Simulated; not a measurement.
**V_Cs in CsHgF3 (Pm-3m), charge 0**

Aim: the structure, spin and electronic states of V_Cs in CsHgF3 (Pm-3m) with charge 0. The model is a cell of 40 host atoms with 1 Cs taken out.

Calculated with an electronic-structure code; plane-wave PAW DFT, PBEsol and LDA; relaxation and single points of a defect supercell.

This is a report of a sequence of runs, with most program output left out.

### Step 1. The structure

The cell holds 39 atoms: 7 Cs, 8 Hg and 24 F. Cell: a = 9.143 Å, b = 9.143 Å, c = 9.143 Å, α = 90.0°, β = 90.0°, γ = 90.0°. It derives from CsHgF3 (space group Pm-3m). Nearest the centre at fractional (0.500, 0.500, 0.500): F39 at 3.23 Å, F28 at 3.23 Å, F35 at 3.23 Å, F29 at 3.23 Å, F19 at 3.23 Å, F20 at 3.23 Å, F15 at 3.23 Å, F9 at 3.23 Å.

Screening for the image-charge correction: ε∞ = 3.33, ε0 = 15.26, computed on the host (DFPT, PBEsol).

The cell's shortest repeat is 9.1 Å.

The total moment is held at 1 μB.

### Step 2. Relaxation, PBEsol

Each atom starts 0.08 Å or so off its site in a random direction: a symmetric start keeps its symmetry, and would miss off-centre moves and Jahn–Teller distortions. Forces are taken at the zone centre alone. The electron count is odd, so at least one spin is unpaired; this run locks the moment at 1 μB.

Input file q0_M1.relax/input.yaml:

```yaml
crystal:
  lattice:
    - [9.1429157, 0.0, 0.0]
    - [0.0, 9.1429157, 0.0]
    - [0.0, 0.0, 9.1429157]
  atoms:
    - { symbol: Cs, position: [0.0, 0.0, 0.0] }
    - { symbol: Hg, position: [0.25, 0.25, 0.25] }
    - { symbol: F, position: [0.0, 0.25, 0.25] }
    - { symbol: F, position: [0.25, 0.25, 0.0] }
    - { symbol: F, position: [0.25, 0.0, 0.25] }
    - { symbol: Cs, position: [0.0, 0.0, 0.5] }
    - { symbol: Hg, position: [0.25, 0.25, 0.75] }
    - { symbol: F, position: [0.0, 0.25, 0.75] }
    - { symbol: F, position: [0.25, 0.25, 0.5] }
    - { symbol: F, position: [0.25, 0.0, 0.75] }
    - { symbol: Cs, position: [0.0, 0.5, 0.0] }
    - { symbol: Hg, position: [0.25, 0.75, 0.25] }
    - { symbol: F, position: [0.0, 0.75, 0.25] }
    - { symbol: F, position: [0.25, 0.75, 0.0] }
    - { symbol: F, position: [0.25, 0.5, 0.25] }
    - { symbol: Cs, position: [0.0, 0.5, 0.5] }
    - { symbol: Hg, position: [0.25, 0.75, 0.75] }
    - { symbol: F, position: [0.0, 0.75, 0.75] }
    - { symbol: F, position: [0.25, 0.75, 0.5] }
    - { symbol: F, position: [0.25, 0.5, 0.75] }
    - { symbol: Cs, position: [0.5, 0.0, 0.0] }
    - { symbol: Hg, position: [0.75, 0.25, 0.25] }
    - { symbol: F, position: [0.5, 0.25, 0.25] }
    - { symbol: F, position: [0.75, 0.25, 0.0] }
    - { symbol: F, position: [0.75, 0.0, 0.25] }
    - { symbol: Cs, position: [0.5, 0.0, 0.5] }
    - { symbol: Hg, position: [0.75, 0.25, 0.75] }
    - { symbol: F, position: [0.5, 0.25, 0.75] }
    - { symbol: F, position: [0.75, 0.25, 0.5] }
    - { symbol: F, position: [0.75, 0.0, 0.75] }
    - { symbol: Cs, position: [0.5, 0.5, 0.0] }
    - { symbol: Hg, position: [0.75, 0.75, 0.25] }
    - { symbol: F, position: [0.5, 0.75, 0.25] }
    - { symbol: F, position: [0.75, 0.75, 0.0] }
    - { symbol: F, position: [0.75, 0.5, 0.25] }
    - { symbol: Hg, position: [0.75, 0.75, 0.75] }
    - { symbol: F, position: [0.5, 0.75, 0.75] }
    - { symbol: F, position: [0.75, 0.75, 0.5] }
    - { symbol: F, position: [0.75, 0.5, 0.75] }
  host:
    repeats: [2, 2, 2]
    atoms:
      - { symbol: Cs, position: [0.0, 0.0, 0.0] }
      - { symbol: Hg, position: [0.5, 0.5, 0.5] }
      - { symbol: F, position: [0.0, 0.5, 0.5] }
      - { symbol: F, position: [0.5, 0.5, 0.0] }
      - { symbol: F, position: [0.5, 0.0, 0.5] }
basis:
  ecutwfc: 420
  xc_grid: 2
hamiltonian:
  xc: pbesol
kpoints:
  mp_grid: { grid: [1, 1, 1] }
magnetization:
  spin_polarized: true
  initial_magnetization: 1
  spin_locking: { lock_magnetization: hard }
scf:
  occupations: { method: fixed }
  max_iter: 60
output:
  forces: true
  charged_corrections:
    epsilon: 3.33
    static_epsilon: 15.26
    defect_position: [0.5, 0.5, 0.5]
relax:
  f_tol: 0.01
  max_steps: 80
  random_displacement: { amplitude: 0.08, seed: 7923 }
checkpoint:
  write: "../q0_M1.relax.run"
  compress: false
  write_wavefunctions: true
  write_every: 100000
```

Run with:

```console
$ dft run input.yaml --threads 4 --pin off --max-ram 6594MiB --backend cpu --events-out ev --progress --plain --runs-dir out
```

Elapsed: 34 s, on 4 threads of Arm Neoverse V2, shared host; peak memory 1.2 GiB.

Residual by cycle:

cycle, log10 residual and a bar from the least value:
```
        1        2.4 ##############################
        6        0.1 ######
       12        0.0 ####
       17       -0.3 #
       22       -0.2 ##
       28       -0.3 ##
       33       -0.2 ##
       39       -0.3 ##
       44       -0.4 
       49       -0.4 
       55       -0.3 #
       60       -0.4
```

The run stopped without converging, so none of its numbers is a property of the system.

After 60 cycles the residual stands at 0.39, against 0.30 at cycle 31 and a least value of 0.21. The cap of 60 cycles in the input ended the loop.

The program's message: “Error: did not converge after 60 iterations: dr2 = 3.91e-1 (threshold 2.50e-6), under the density mixer `msr1`, which `scf.mixing.algorithm: auto` chose by the deck's other keys (a typed `msr1` with ` …”

### Step 3. Relaxation

Random displacements of about 0.08 Å break the site symmetry at the start, so that the relaxation can reach a distorted minimum if there is one. Forces are taken at the zone centre alone. The electron count is odd, so at least one spin is unpaired; this run locks the moment at 1 μB.

Run again with a Fermi–Dirac width of 0.01 eV in place of fixed occupations.

q0_M1.relax_smeared/input.yaml, as its differences from q0_M1.relax/input.yaml of step 2:

```diff
@@ -65,3 +65,3 @@
 scf:
-  occupations: { method: fixed }
+  occupations: { method: fermi_dirac, width: 0.01 }
   max_iter: 60
@@ -78,3 +78,3 @@
 checkpoint:
-  write: "../q0_M1.relax.run"
+  write: "../q0_M1.relax_smeared.run"
   compress: false
```

Run time: 3.1 min. Hardware: 4 threads; peak memory 1.4 GiB; 12 min of CPU time.

Step by step:

| step | energy less that of the first step (eV) | largest force component (eV/Å) |
| --- | --- | --- |
| 1 | 0.0000 | 0.9654 |
| 2 | -0.6781 | 0.4667 |
| 3 | -0.9122 | 0.5224 |
| 4 | -1.0389 | 0.1373 |
| 5 | -1.0246 | 0.4038 |
| 6 | -1.0557 | 0.1263 |
| 7 | -1.0668 | 0.0162 |
| 8 | -1.0677 | 0.0190 |
| 9 | -1.0688 | 0.0085 |
| 10 | -1.0687 | 0.0241 |
| 11 | -1.0689 | 0.0102 |
| 12 | -1.0690 | 0.0021 |

Relaxation steps 5, 10 were tried and not accepted.

The atoms that moved most (Å, from the sites as typed, ahead of the random displacement, the mean shift of all atoms taken out):

| atom | dx | dy | dz | length |
| --- | --- | --- | --- | --- |
| F13 | 0.235 | -0.011 | 0.006 | 0.236 |
| F25 | -0.014 | -0.233 | 0.006 | 0.234 |
| F3 | -0.232 | 0.011 | 0.006 | 0.233 |
| F5 | 0.012 | 0.232 | 0.005 | 0.233 |
| F35 | 0.094 | 0.192 | -0.085 | 0.230 |
| F33 | -0.194 | 0.090 | -0.084 | 0.230 |
| F15 | -0.092 | -0.192 | -0.085 | 0.229 |
| F23 | 0.192 | -0.091 | -0.087 | 0.229 |

The relaxed structure:

```xyz
39
Lattice="9.1429 0.0000 0.0000 0.0000 9.1429 0.0000 0.0000 0.0000 9.1429" Properties=species:S:1:pos:R:3 pbc="T T T"
Cs   -0.0094   -0.0059   -0.0691
Hg    2.2837    2.3065    2.3049
F    -0.2420    2.2893    2.2949
F     2.2789    2.2800   -0.0554
F     2.2881    0.2252    2.2932
Cs   -0.0099   -0.0063    4.6398
Hg    2.2894    2.2971    6.8424
F    -0.0177    2.2794    6.8738
F     2.1494    2.1865    4.6279
F     2.2766    0.0016    6.8735
Cs   -0.0102    4.5641   -0.0462
Hg    2.3044    6.8424    2.3050
F     0.2258    6.8390    2.2945
F     2.2789    6.8471   -0.0589
F     2.1839    4.3724    2.2034
Cs   -0.0097    4.5637    4.6460
Hg    2.2947    6.8369    6.8427
F    -0.0045    6.8503    6.8745
F     2.1845    6.9761    4.6316
F     2.1786    4.5623    6.9473
Cs    4.5620   -0.0064   -0.0458
Hg    6.8195    2.2861    2.3050
F     4.7535    2.1878    2.2014
F     6.8463    2.2815   -0.0548
F     6.8335   -0.2405    2.2944
Cs    4.5627   -0.0068    4.6459
Hg    6.8292    2.2922    6.8424
F     4.5634    2.1820    6.9466
F     6.9389    2.1524    4.6273
F     6.8470   -0.0129    6.8740
Cs    4.5625    4.5629   -0.1044
Hg    6.8401    6.8217    2.3054
F     4.3679    6.9400    2.2045
F     6.8449    6.8486   -0.0544
F     6.9412    4.7565    2.2029
Hg    6.8345    6.8322    6.8429
F     4.5632    6.9472    6.9466
F     6.9744    6.9428    4.6278
F     6.9445    4.5647    6.9464
```

The largest force component ends at 0.0021 eV/Å, within the tolerance of 0.01 eV/Å. The energy fell by 1.07 eV, counted from the randomly displaced start.

Neighbours of the ideal centre at the end:

| atom | distance (Å) |
| --- | --- |
| F33 | 3.355 |
| F35 | 3.356 |
| F39 | 3.357 |
| F37 | 3.359 |
| F23 | 3.366 |
| F15 | 3.369 |
| F28 | 3.369 |
| F20 | 3.372 |
| F38 | 3.376 |
| F29 | 3.385 |
| F19 | 3.389 |
| F9 | 3.400 |

### Step 4. Levels and charges at this geometry

Defect states can disperse in a cell of this size, so the energy is taken again at a 2×2×2 shifted mesh, on the relaxed structure. This run also reports how far each state near the gap is spread, and the spin density at the nuclei.

The sampling is now a 2×2×2 shifted mesh.

Input file q0_M1.point/input.yaml:

```yaml
crystal:
  checkpoint: "../q0_M1.relax_smeared.run"
  host: checkpoint
basis:
  ecutwfc: 420
  xc_grid: 2
hamiltonian:
  xc: pbesol
kpoints:
  mp_grid: { grid: [2, 2, 2], shift: [0.5, 0.5, 0.5] }
magnetization:
  spin_polarized: true
  initial_magnetization: 1
  spin_locking: { lock_magnetization: hard }
scf:
  occupations: { method: fermi_dirac, width: 0.01 }
  max_iter: 60
output:
  forces: true
  eigenvalues: true
  charged_corrections:
    epsilon: 3.33
    static_epsilon: 15.26
    defect_position: [0.5, 0.5, 0.5]
  eigenstates: { localisation: true }
  populations: true
  efg: {}
checkpoint:
  read: "../q0_M1.relax_smeared.run"
  write: "../q0_M1.point.run"
  compress: false
  write_wavefunctions: false
  write_every: 100000
```

Elapsed: 2.7 min, on 4 threads; peak memory 3.7 GiB.

Under PBEsol at a 2×2×2 shifted mesh the largest force component on this structure is 0.11 eV/Å, so it isn't at rest in these settings.

States next to the filling edge at the first k-point, on the run's own zero (eigenstates.tsv). The participation number counts the atoms that a state is spread over, of 39; bands count from 0.

| spin | band | energy (eV) | occupation | participation | largest share on | share |
| --- | --- | --- | --- | --- | --- | --- |
| down | 190 | 3.441 | 1.00 | 24.4 | Hg17 | 0.07 |
| down | 191 | 4.366 | 1.00 | 18.5 | Hg32 | 0.10 |
| down | 192 | 4.567 | 0.98 | 12.1 | Hg7 | 0.12 |
| down | 193 | 4.576 | 0.96 | 21.3 | Hg27 | 0.08 |
| down | 194 | 4.603 | 0.63 | 17.7 | Hg17 | 0.11 |
| down | 195 | 4.611 | 0.42 | 18.3 | Hg7 | 0.09 |
| down | 196 | 6.655 | 0.00 | 25.4 | Hg2 | 0.07 |
| down | 197 | 7.974 | 0.00 | 19.9 | Hg32 | 0.11 |
| down | 198 | 7.993 | 0.00 | 17.2 | Hg12 | 0.13 |
| down | 199 | 8.034 | 0.00 | 15.9 | Hg2 | 0.16 |
| down | 200 | 8.828 | 0.00 | 20.0 | Hg36 | 0.11 |
| up | 190 | 3.379 | 1.00 | 24.6 | Hg17 | 0.07 |
| up | 191 | 4.308 | 1.00 | 17.9 | Hg32 | 0.10 |
| up | 192 | 4.466 | 1.00 | 21.8 | Hg27 | 0.08 |
| up | 193 | 4.485 | 1.00 | 12.1 | Hg7 | 0.13 |
| up | 194 | 4.502 | 1.00 | 17.0 | Hg17 | 0.10 |
| up | 195 | 4.511 | 1.00 | 18.4 | Hg7 | 0.09 |
| up | 196 | 6.633 | 0.00 | 25.4 | Hg2 | 0.07 |
| up | 197 | 7.927 | 0.00 | 21.7 | Hg7 | 0.10 |
| up | 198 | 7.964 | 0.00 | 17.0 | Hg12 | 0.12 |
| up | 199 | 8.001 | 0.00 | 16.1 | Hg2 | 0.15 |
| up | 200 | 8.780 | 0.00 | 20.5 | Hg36 | 0.11 |

Löwdin populations of the atoms near the centre, and their excess over far atoms of the same element, which can also hold differences between inequivalent host sites (the log counts sites from 0):

| atom | distance from the centre (Å) | electrons | excess |
| --- | --- | --- | --- |
| F33 | 3.35 | 7.638 | -0.018 |
| F35 | 3.36 | 7.639 | -0.017 |
| F39 | 3.36 | 7.666 | 0.010 |
| F37 | 3.36 | 7.666 | 0.010 |
| F23 | 3.37 | 7.639 | -0.017 |
| F15 | 3.37 | 7.639 | -0.017 |
| F28 | 3.37 | 7.666 | 0.010 |
| F20 | 3.37 | 7.666 | 0.010 |

The largest moments in the atoms' spheres: Hg17 0.06, Hg36 0.06, Hg27 0.06, Hg7 0.06, F14 0.04, F34 0.04 μB.

Isotropic hyperfine couplings from the contact spin densities (Fermi contact term with core polarisation, no dipolar part), the largest:

| atom | isotope | distance from the centre (Å) | contact spin density (e/Å³) | A (MHz) |
| --- | --- | --- | --- | --- |
| Hg17 | 199Hg | 3.93 | -2.91 | -349.7 |
| Hg36 | 199Hg | 3.92 | -2.89 | -346.3 |
| Hg27 | 199Hg | 3.93 | -2.88 | -345.4 |
| Hg7 | 199Hg | 3.94 | -2.88 | -345.4 |
| Hg22 | 199Hg | 3.93 | -1.52 | -182.9 |
| Hg2 | 199Hg | 3.94 | -1.51 | -181.1 |
| Hg32 | 199Hg | 3.92 | -1.48 | -177.5 |
| Hg12 | 199Hg | 3.93 | -1.46 | -175.6 |
| F19 | 19F | 3.39 | 0.0397 | 24.7 |
| F14 | 19F | 5.55 | 0.0389 | 24.3 |

### Step 5. Single point on the relaxed structure, LDA

LDA on the same structure is run to see how far the result rests on the functional, though not on the errors that semilocal functionals share; the sampling changes too, to the zone centre alone, so differences hold both changes. This run also reports how far each state near the gap is spread, and the spin density at the nuclei.

The sampling is now the zone centre alone.

q0_M1.lda/input.yaml, as its differences from q0_M1.point/input.yaml of step 4:

```diff
@@ -7,5 +7,5 @@
 hamiltonian:
-  xc: pbesol
+  xc: lda
 kpoints:
-  mp_grid: { grid: [2, 2, 2], shift: [0.5, 0.5, 0.5] }
+  mp_grid: { grid: [1, 1, 1] }
 magnetization:
@@ -27,5 +27,8 @@
   efg: {}
+  band_densities: [{ bands: [v1, v1] }, { bands: [c1, c1] }]
+  write_density: true
+  write_potential: true
+  volumetric_format: npy
 checkpoint:
-  read: "../q0_M1.relax_smeared.run"
-  write: "../q0_M1.point.run"
+  write: "../q0_M1.lda.run"
   compress: false
```

Run time: 36 s. Hardware: 4 threads; peak memory 1.2 GiB.

Under LDA at the zone centre alone the largest force component on this structure is 0.15 eV/Å, so it isn't at rest in these settings.

The largest moments in the atoms' spheres: Hg27 0.07, Hg36 0.07, Hg7 0.07, Hg17 0.07, F30 0.04, F18 0.04 μB.

Contact couplings A = (2/3) μ0 ge μB gN μN ρs / (2S h), for each element's most abundant magnetic isotope:

| atom | isotope | distance from the centre (Å) | contact spin density (e/Å³) | A (MHz) |
| --- | --- | --- | --- | --- |
| Hg27 | 199Hg | 3.93 | -3.09 | -370.4 |
| Hg36 | 199Hg | 3.92 | -3.08 | -369.7 |
| Hg7 | 199Hg | 3.94 | -3.08 | -369.4 |
| Hg17 | 199Hg | 3.93 | -3.07 | -368.7 |
| Hg22 | 199Hg | 3.93 | -1.27 | -152.4 |

[end of part 1 of 2]

[Logs are printed without paths, hosts, clocks, repeated set-up lines and the standing remarks that a program may print on its own settings, such as how far it seeks lower states.]

[Hosts, paths, dates, database ids (printed as entryN), source tags and the programs' standing remarks are cut or masked in the printed files.]

[A defect's name tells the site on which it was built; relaxed atoms can leave that site.]

[For some hosts the program warned that the k-mesh of the response run may be too coarse for force constants and the static dielectric constant; such warnings are not shown here.]
